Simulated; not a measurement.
Wanted: a high index with no absorption in the visible (onset over 3.2 eV), as computed with an electronic-structure code, PBE, independent particles, with spin-orbit coupling.

Problem. Which candidate fits best?
A. InP (F-43m)
B. MoS2 (P6_3/mmc)
C. AgI (F-43m)
D. KI (Fm-3m)
E. GaAs (F-43m)

Solution. D. KI: onset 3.67 eV, n(1550 nm) = 1.81, ε∞ 3.26; InP: onset 0.82 eV, n(1550 nm) = 3.56, ε∞ 11.40; MoS2: onset 1.62 eV, n(1550 nm) = 4.16, ε∞ 16.21/9.93; AgI: onset 1.20 eV, n(1550 nm) = 2.48, ε∞ 5.87; GaAs: onset 0.71 eV, n(1550 nm) = 3.91, ε∞ 14.30. Onset means α over 10⁴ cm⁻¹ along the first axis, or the direct gap if that lies higher, at a semilocal gap, which is as a rule too small; an indirect gap lets a real crystal absorb weakly lower down.

Measured cost of this study's runs, whether or not they are used above (cutoff 420 eV), on shared hosts:

| run | level | formula | atoms | k-mesh | dense mesh | hardware | wall time |
| --- | --- | --- | --- | --- | --- | --- | --- |
| SCF and bands | PBE | InP | 2 | 7×7×7 | – | 4 threads of Arm Neoverse V2 | 1.6 s |
| SCF and optical response | PBE, spin-orbit | InP | 2 | 7×7×7 | 10×10×10 | 4 threads of Arm Neoverse V2 | 41 s |
| SCF and bands | PBE | MoS2 | 6 | 8×8×2 | – | 4 threads of Arm Neoverse V2 | 2.4 s |
| SCF and optical response | PBE, spin-orbit | MoS2 | 6 | 8×8×2 | 9×9×2 | 4 threads of Arm Neoverse V2 | 14 min |
| SCF and bands | PBE | KI | 2 | 6×6×6 | – | 4 threads of Intel Xeon Platinum 8488C (Sapphire Rapids) | 4.4 s |
| SCF and optical response | PBE, spin-orbit | KI | 2 | 6×6×6 | 6×6×6 | 4 threads of Intel Xeon Platinum 8488C (Sapphire Rapids) | 30 s |
| SCF and bands | PBE | AgI | 2 | 6×6×6 | – | 4 threads of Intel Xeon Platinum 8559C (Emerald Rapids) | 1.3 s |
| SCF and optical response | PBE, spin-orbit | AgI | 2 | 6×6×6 | 8×8×8 | 4 threads of Intel Xeon Platinum 8559C (Emerald Rapids) | 52 s |
| SCF and bands | PBE | GaAs | 2 | 7×7×7 | – | 4 threads of Intel Xeon Platinum 8488C (Sapphire Rapids) | 2.3 s |
| SCF and optical response | PBE, spin-orbit | GaAs | 2 | 7×7×7 | 8×8×8 | 4 threads of Intel Xeon Platinum 8488C (Sapphire Rapids) | 30 s |
